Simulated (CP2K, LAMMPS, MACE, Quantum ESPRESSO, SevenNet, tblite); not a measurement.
# Bulk modulus two ways: glassy 71GeO2-14Al2O3-14SrO (mol %) (66 atoms), SevenNet l3i5

The cell holds 66 atoms (15 Ge, 6 Al, 3 Sr and 42 O). Recipe: 66 atoms (15 Ge, 6 Al, 3 Sr, 42 O) placed at random at 3.73 g/cm³, melted at 4000 K for 10 ps at fixed volume with the Morse and Coulomb pair potential with partial charges (Pedone, Malavasi, Menziani, Cormack and Segre, J. Phys. Chem. B 110, 11780 (2006)). Quenched from 4000 K to 300 K at 20 K/ps and fixed volume, held 10 ps at zero pressure. Then the atoms were relaxed with MACE MP-0b3 medium in the fixed cell.

Calculated with SevenNet l3i5: SevenNet l3i5, trained on PBE(+U) plane-wave data, no dispersion term. The cell is scaled evenly by ±3 % in volume, and MACE MP-0b3 medium relaxes the atoms at each volume before the single point.

| volume (Å³/atom) | energy less the middle row's (meV/atom) | pressure (GPa) |
| --- | --- | --- |
| 13.779 | 1.098 | 1.474 |
| 14.205 | 0.000 | -0.492 |
| 14.631 | 3.971 | -2.369 |

**Question.** Find the bulk modulus at the middle volume from the pressures and from the energies, and check the printed pressure against the slope of the energy (1 meV/Å³ = 0.16022 GPa).

Worked:

The step is h = 0.4262 Å³. From pressures: B = −V dP/dV = 14.205 × (1.474 − (-2.369)) / (2 × 0.4262) = 64.1 GPa.

From energies: B = V d²E/dV² = 14.205 × (1.098 + (3.971)) / 0.4262² = 396.5 meV/Å³ = 63.5 GPa.

Slope: P = −dE/dV = −(3.971 − (1.098)) / (2 × 0.4262) = -3.37 meV/Å³ = -0.54 GPa, against -0.49 GPa printed.

The two moduli agree within 1 %.

A central difference over ±3 % overstates P by about B(1 + B′)(0.03)²/6, some 0.05 GPa for B′ = 4. The atoms follow MACE MP-0b3 medium, so this level's forces do work along the path, which enters the energies but not the printed pressures.

Limits: three points, a static cell at zero temperature, the cell shape held.

Wall times in the study that this comes from, which may hold more runs than are used here (SrAl2Ge5O14, 66 atoms), on shared hosts:

| program | run | hardware | runs | wall time |
| --- | --- | --- | --- | --- |
| LAMMPS | preparing the cell | 1 thread of Arm Neoverse V1 | 1 | 30 s |

[Hosts, paths, dates, database ids (printed as entryN), source tags and the programs' standing remarks are cut or masked in the printed files.]

[This study's Quantum ESPRESSO runs used version 7.5.]
